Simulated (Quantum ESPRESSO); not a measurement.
## Monolayer T-CdBr2: surface electronic structure

Wanted: the bands by layer, the work function or ionisation potential, and valence spectra of monolayer T-CdBr2. Spin–orbit coupling is left out of the bands unless a step names it.

Main program and level: Quantum ESPRESSO 7.5; DFT, PBEsol, plane waves, ultrasoft GBRV pseudopotentials, scalar-relativistic.

## 1. The starting structure

The cell holds 3 atoms: 2 Br and 1 Cd. Cell: a = 3.950 Å, b = 3.950 Å, c = 18.112 Å, α = 90.0°, β = 90.0°, γ = 120.0°. It derives from CdBr2. How the cell was made: sheets cut from a layered crystal; 1 sheet; biaxial strain (%): 0. Regions: L1, 1 atom (1 Br); L2, 1 atom (1 Cd); L3, 1 atom (1 Br). Vacuum lies along c.

## 2. Relaxing the atoms

Levels and vacuum steps follow bond lengths, so the atoms are relaxed first. A dispersion term is on.

Contents of relax.in:

```
&control
  calculation = 'relax'
  prefix = 'pes'
  outdir = './tmp'
  pseudo_dir = './pp'
  tprnfor = .true.
  nstep = 45
  forc_conv_thr = 0.00117
/
&system
  ibrav = 0
  nat = 3
  ntyp = 2
  ecutwfc = 40.0
  ecutrho = 200.0
  occupations = 'smearing'
  nbnd = 21
  smearing = 'fd'
  degauss = 0.00147
  vdw_corr = 'dft-d3'
  dftd3_version = 4
/
&electrons
  conv_thr = 1.8e-08
  mixing_beta = 0.3
  electron_maxstep = 120
  mixing_mode = 'local-TF'
/
&ions
/
ATOMIC_SPECIES
Br 79.9040 br_pbesol_v1.4.uspp.F.UPF
Cd 112.4140 cd_pbesol_v1.uspp.F.UPF
CELL_PARAMETERS angstrom
 3.950000000 0.000000000 0.000000000
 -1.975000000 3.420800345 0.000000000
 0.000000000 0.000000000 18.111666667
ATOMIC_POSITIONS crystal
Br 0.333333333 0.666666667 0.585902273
Cd 0.666666667 0.333333333 0.500000000
Br 0.000000000 0.000000000 0.414097727
K_POINTS automatic
6 6 1 0 0 0
```

Command:

```console
$ OMP_NUM_THREADS=1 mpirun -n 4 pw.x -nk 4 -in relax.in > relax.out
```

The log of the run:

```text
Program PWSCF v.7.5 starts

     This program is part of the open-source Quantum ESPRESSO suite
     for quantum simulation of materials; please cite
         "P. Giannozzi et al., J. Phys.:Condens. Matter 21 395502 (2009);
         "P. Giannozzi et al., J. Phys.:Condens. Matter 29 465901 (2017);
         "P. Giannozzi et al., J. Chem. Phys. 152 154105 (2020);
          URL
     in publications or presentations arising from this work. More details at

     Parallel version (MPI & OpenMP), running on       4 processor cores
     Number of MPI processes:                 4
     Threads/MPI process:                     1

     MPI processes distributed on     1 nodes
     102258 MiB available memory on the printing compute node when the environment starts

     Current dimensions of program PWSCF are:
     Max number of different atomic species (ntypx) = 10
     Max number of k-points (npk) =  40000
     Max angular momentum in pseudopotentials (lmaxx) =  4
     Message from routine setup:
     using ibrav=0 with symmetry is DISCOURAGED, use correct ibrav instead

     K-points division:     npool     =       4
     Subspace diagonalization in iterative solution of the eigenvalue problem:
     a serial algorithm will be used

     G-vector sticks info
     --------------------
     sticks:   dense  smooth     PW     G-vecs:    dense   smooth      PW
     Sum         769     613    187                78791    56333    9081

     Using Slab Decomposition

     bravais-lattice index     =            0
     lattice parameter (alat)  =       7.4644  a.u.
     unit-cell volume          =    1651.5048 (a.u.)^3
     number of atoms/cell      =            3
     number of atomic types    =            2
     number of electrons       =        26.00
     number of Kohn-Sham states=           21
     kinetic-energy cutoff     =      40.0000  Ry
     charge density cutoff     =     200.0000  Ry
     scf convergence threshold =      1.8E-08
     mixing beta               =       0.3000
     number of iterations used =            8  local-TF  mixing
     energy convergence thresh.=      1.0E-04
     force convergence thresh. =      1.2E-03
     Exchange-correlation= SLA  PW   PSX  PSC
                           (   1   4  10   8   0   0   0)
     nstep                     =           45

     celldm(1)=   7.464418  celldm(2)=   0.000000  celldm(3)=   0.000000
     celldm(4)=   0.000000  celldm(5)=   0.000000  celldm(6)=   0.000000

     crystal axes: (cart. coord. in units of alat)
               a(1) = (   1.000000   0.000000   0.000000 )
               a(2) = (  -0.500000   0.866025   0.000000 )
               a(3) = (   0.000000   0.000000   4.585232 )

     reciprocal axes: (cart. coord. in units 2 pi/alat)
               b(1) = (  1.000000  0.577350 -0.000000 )
               b(2) = (  0.000000  1.154701  0.000000 )
               b(3) = (  0.000000 -0.000000  0.218091 )

     PseudoPot. # 1 for Br read from file:
     ./pp/br_pbesol_v1.4.uspp.F.UPF
     Pseudo is Ultrasoft + core correction, Zval =  7.0
     Generated by new atomic code, or converted to UPF format
     Using radial grid of  879 points,  6 beta functions with:
                l(1) =   0
                l(2) =   0
                l(3) =   1
                l(4) =   1
                l(5) =   2
                l(6) =   2
     Q(r) pseudized with  8 coefficients,  rinner =    1.200   1.200   1.200
                                                       1.200   1.200

     PseudoPot. # 2 for Cd read from file:
     ./pp/cd_pbesol_v1.uspp.F.UPF
     Pseudo is Ultrasoft + core correction, Zval = 12.0
     Generated by new atomic code, or converted to UPF format
     Using radial grid of  889 points,  6 beta functions with:
                l(1) =   0
                l(2) =   0
                l(3) =   1
                l(4) =   1
                l(5) =   2
                l(6) =   2
     Q(r) pseudized with  6 coefficients,  rinner =    1.000   1.000   1.000
                                                       1.000   1.000

     atomic species   valence    mass     pseudopotential
     Br                7.00    79.90400     Br( 1.00)
     Cd               12.00   112.41400     Cd( 1.00)

     12 Sym. Ops., with inversion, found ( 6 have fractional translation)

   Cartesian axes

     site n.     atom                  positions (alat units)
         1        Br     tau(   1) = (  -0.0000000   0.5773503   2.6864979  )
         2        Cd     tau(   2) = (   0.5000000   0.2886751   2.2926160  )
         3        Br     tau(   3) = (   0.0000000   0.0000000   1.8987342  )

     --------------------------------------------
     DFT-D3 Dispersion Correction (3-body terms):
     --------------------------------------------
       Reference C6 values for interpolation:

         atom   Coordination number   C6
         Br         0.000           334.26
         Br         0.997           338.48
         Cd         0.000           936.38
         Cd         1.954           526.90

       Values used:

         atom   Coordination number  R0_AB[au]  C6      C8
         Br         2.995            3.181    338.47  21401.43
         Cd         5.866            3.271    526.90  49267.81
         Br         2.995            3.181    338.47  21401.43

         Molecular C6 ( Ry / a.u.^6 ) =      3557.67

     number of k points=     7  Fermi-Dirac smearing, width (Ry)=  0.0015
                       cart. coord. in units 2pi/alat
        k(    1) = (   0.0000000   0.0000000   0.0000000), wk =   0.0555556
        k(    2) = (   0.0000000   0.1924501   0.0000000), wk =   0.3333333
        k(    3) = (   0.0000000   0.3849002   0.0000000), wk =   0.3333333
        k(    4) = (   0.0000000  -0.5773503   0.0000000), wk =   0.1666667
        k(    5) = (   0.1666667   0.2886751   0.0000000), wk =   0.3333333
        k(    6) = (   0.1666667   0.4811252   0.0000000), wk =   0.6666667
        k(    7) = (   0.3333333   0.5773503   0.0000000), wk =   0.1111111

     Dense  grid:    78791 G-vectors     FFT dimensions: (  36,  36, 160)

     Smooth grid:    56333 G-vectors     FFT dimensions: (  36,  36, 144)

     Estimated max dynamical RAM per process >     121.81 MB

     Estimated total dynamical RAM >     429.55 MB

     Initial potential from superposition of free atoms

     starting charge      25.4999, renormalised to      26.0000

     negative rho (up, down):  2.134E-02 0.000E+00
     Starting wfcs are   17 randomized atomic wfcs +    4 random wfcs

     total cpu time spent up to now is        0.9 secs

     per-process dynamical memory:    63.2 Mb

[...]
The total energy is F=E-TS. E is the sum of the following terms:
     one-electron contribution =    -611.69062781 Ry
     hartree contribution      =     315.81813303 Ry
     xc contribution           =     -78.42990327 Ry
     ewald contribution        =     178.60779134 Ry
     DFT-D3 Dispersion         =      -0.03543811 Ry

     convergence has been achieved in   5 iterations

[...]
Forces acting on atoms (cartesian axes, Ry/au):

     atom    1 type  1   force =     0.00000000    0.00000000    0.00125612
     atom    2 type  2   force =     0.00000000    0.00000000    0.00000000
     atom    3 type  1   force =     0.00000000    0.00000000   -0.00125612

     Total force =     0.001776     Total SCF correction =     0.000007
     Energy error            =      4.7E-06 Ry
     Gradient error          =      1.3E-03 Ry/Bohr

     number of scf cycles    =   3
     number of bfgs steps    =   2

     energy             old  =    -195.7300401457 Ry
     energy             new  =    -195.7300448111 Ry

     CASE: energy            _new < energy            _old

     new trust radius        =       0.0025657024 bohr
     new conv_thr            =       0.0000000002 Ry

ATOMIC_POSITIONS (crystal)
Br               0.3333333330        0.6666666670        0.5860726443
Cd               0.6666666670        0.3333333330        0.5000000000
Br              -0.0000000000       -0.0000000000        0.4139273557

     XML data file
     NEW-OLD atomic charge density approx. for the potential

[...]
total cpu time spent up to now is       39.3 secs

     per-process dynamical memory:    67.3 Mb

     Self-consistent Calculation

     iteration #  1     ecut=    40.00 Ry     beta= 0.30
     Davidson diagonalization with overlap
     ethr =  1.00E-06,  avg # of iterations =  2.3

     Threshold (ethr) on eigenvalues was too large:
     Diagonalizing with lowered threshold

     Davidson diagonalization with overlap
     ethr =  4.17E-08,  avg # of iterations =  5.1

     negative rho (up, down):  2.122E-02 0.000E+00

     total cpu time spent up to now is       41.7 secs

     total energy              =    -195.73005036 Ry
     estimated scf accuracy    <       0.00000010 Ry

     iteration #  2     ecut=    40.00 Ry     beta= 0.30
     Davidson diagonalization with overlap
     ethr =  3.91E-10,  avg # of iterations =  6.1

     negative rho (up, down):  2.122E-02 0.000E+00

     total cpu time spent up to now is       43.4 secs

     total energy              =    -195.73005049 Ry
     estimated scf accuracy    <       0.00000010 Ry

     iteration #  3     ecut=    40.00 Ry     beta= 0.30
     Davidson diagonalization with overlap
     ethr =  3.67E-10,  avg # of iterations =  1.0

     negative rho (up, down):  2.122E-02 0.000E+00

     total cpu time spent up to now is       44.8 secs

     total energy              =    -195.73005046 Ry
     estimated scf accuracy    <       0.00000007 Ry

     iteration #  4     ecut=    40.00 Ry     beta= 0.30
     Davidson diagonalization with overlap
     ethr =  2.56E-10,  avg # of iterations =  2.0

     negative rho (up, down):  2.122E-02 0.000E+00

     total cpu time spent up to now is       46.2 secs

     total energy              =    -195.73005047 Ry
     estimated scf accuracy    <          2.8E-09 Ry

     iteration #  5     ecut=    40.00 Ry     beta= 0.30
     Davidson diagonalization with overlap
     ethr =  1.07E-11,  avg # of iterations =  6.7

     negative rho (up, down):  2.122E-02 0.000E+00

     total cpu time spent up to now is       47.9 secs

     total energy              =    -195.73005047 Ry
     estimated scf accuracy    <          4.4E-10 Ry

     iteration #  6     ecut=    40.00 Ry     beta= 0.30
     Davidson diagonalization with overlap
     ethr =  1.68E-12,  avg # of iterations =  3.0

     negative rho (up, down):  2.122E-02 0.000E+00

     total cpu time spent up to now is       49.4 secs

     total energy              =    -195.73005046 Ry
     estimated scf accuracy    <          3.2E-10 Ry

     iteration #  7     ecut=    40.00 Ry     beta= 0.30
     Davidson diagonalization with overlap
     ethr =  1.23E-12,  avg # of iterations =  1.9

     negative rho (up, down):  2.122E-02 0.000E+00

     total cpu time spent up to now is       50.4 secs

     End of self-consistent calculation

          k = 0.0000 0.0000 0.0000 (  7083 PWs)   bands (ev):

[...]
3.4374   4.3551   4.6988   4.6988   5.4235

          k = 0.0000 0.1925 0.0000 (  7109 PWs)   bands (ev):

[...]
3.7183   3.9621   4.9181   5.0836   5.5794

          k = 0.0000 0.3849 0.0000 (  7073 PWs)   bands (ev):

[...]
4.4740   5.0536   5.2861   5.3518   5.5917

          k = 0.0000-0.5774 0.0000 (  7034 PWs)   bands (ev):

   -16.7248 -16.7099 -10.2774 -10.2310 -10.0524  -9.9124  -9.8785  -7.0825
    -6.3632  -4.9444  -4.8757  -3.7643  -3.5769   0.3444   2.5784   4.5719
     4.6218   5.2761   6.1299   6.1543   6.3992

          k = 0.1667 0.2887 0.0000 (  7055 PWs)   bands (ev):

   -16.9544 -16.7093 -10.2769 -10.2003 -10.0831 -10.0524  -9.9870  -6.8022
    -5.3100  -5.1019  -4.3469  -3.9093  -3.7606   1.0035   3.3427   3.5935
     4.3210   4.3958   5.1785   5.3247   5.6935

          k = 0.1667 0.4811 0.0000 (  7034 PWs)   bands (ev):

   -16.7525 -16.6837 -10.2419 -10.1662 -10.0476  -9.9784  -9.9303  -7.0035
    -6.0516  -5.3077  -4.9133  -3.9613  -3.7195   0.8177   3.3195   4.2928
     5.0477   5.1198   5.6366   6.0508   6.3312

          k = 0.3333 0.5774 0.0000 (  7008 PWs)   bands (ev):

   -16.6792 -16.6792 -10.1399 -10.1399 -10.0148 -10.0148  -9.9822  -6.9875
    -5.7423  -5.7423  -5.4376  -3.9103  -3.9103   1.0210   3.9855   3.9855
     5.7029   5.8961   6.3088   6.3088   6.4640

     the Fermi energy is    -2.3764 ev

!    total energy              =    -195.73005046 Ry
     estimated scf accuracy    <          7.6E-11 Ry
     smearing contrib. (-TS)   =       0.00000000 Ry
     internal energy E=F+TS    =    -195.73005046 Ry

     The total energy is F=E-TS. E is the sum of the following terms:
     one-electron contribution =    -611.45348869 Ry
     hartree contribution      =     315.69944102 Ry
     xc contribution           =     -78.42892498 Ry
     ewald contribution        =     178.48835272 Ry
     DFT-D3 Dispersion         =      -0.03543054 Ry

     convergence has been achieved in   7 iterations

     negative rho (up, down):  2.122E-02 0.000E+00

     Forces acting on atoms (cartesian axes, Ry/au):

     atom    1 type  1   force =     0.00000000   -0.00000000    0.00094315
     atom    2 type  2   force =     0.00000000    0.00000000    0.00000000
     atom    3 type  1   force =     0.00000000    0.00000000   -0.00094315

     Total force =     0.001334     Total SCF correction =     0.000015
     Energy error            =      5.7E-06 Ry
     Gradient error          =      9.4E-04 Ry/Bohr

     bfgs converged in   4 scf cycles and   3 bfgs steps
     (criteria: energy <  1.0E-04 Ry, force <  1.2E-03 Ry/Bohr)

     End of BFGS Geometry Optimization

     Final energy             =    -195.7300504639 Ry

     File ./tmp/pes.bfgs deleted, as requested
Begin final coordinates

ATOMIC_POSITIONS (crystal)
Br               0.3333333330        0.6666666670        0.5860726443
Cd               0.6666666670        0.3333333330        0.5000000000
Br              -0.0000000000       -0.0000000000        0.4139273557
End final coordinates

     XML data file, charge density, pseudopotentials, collected wavefunctions

     Called by init_run:

     Called by electrons:

     Called by c_bands:

     Called by *egterg:

     Called by h_psi:
                                        0.00s GPU  (     380 calls)

     General routines

     Parallel routines

=------------------------------------------------------------------------------=
   JOB DONE.
=------------------------------------------------------------------------------=
```

Elapsed: 51 s, on 4 MPI ranks of Arm Neoverse V1, shared host; 3.4 min of CPU time.

No atom moved by 0.005 Å in the relaxation.

This step gave:

- free energy: -2663.0430 eV
- Fermi energy: -2.376 eV
- gap on the k-mesh: 3.322 eV

[end of part 1 of 4]

[Logs are printed without paths, hosts, clocks, repeated set-up lines and the standing remarks that a program may print on its own settings, such as how far it seeks lower states.]

[Hosts, paths, dates, database ids (printed as entryN), source tags and the programs' standing remarks are cut or masked in the printed files.]

[Maps of the electrostatic potential energy from the unnamed code leave out the sawtooth potential of an applied field or a dipole correction, so their vacuum need not be flat; work functions include it.]
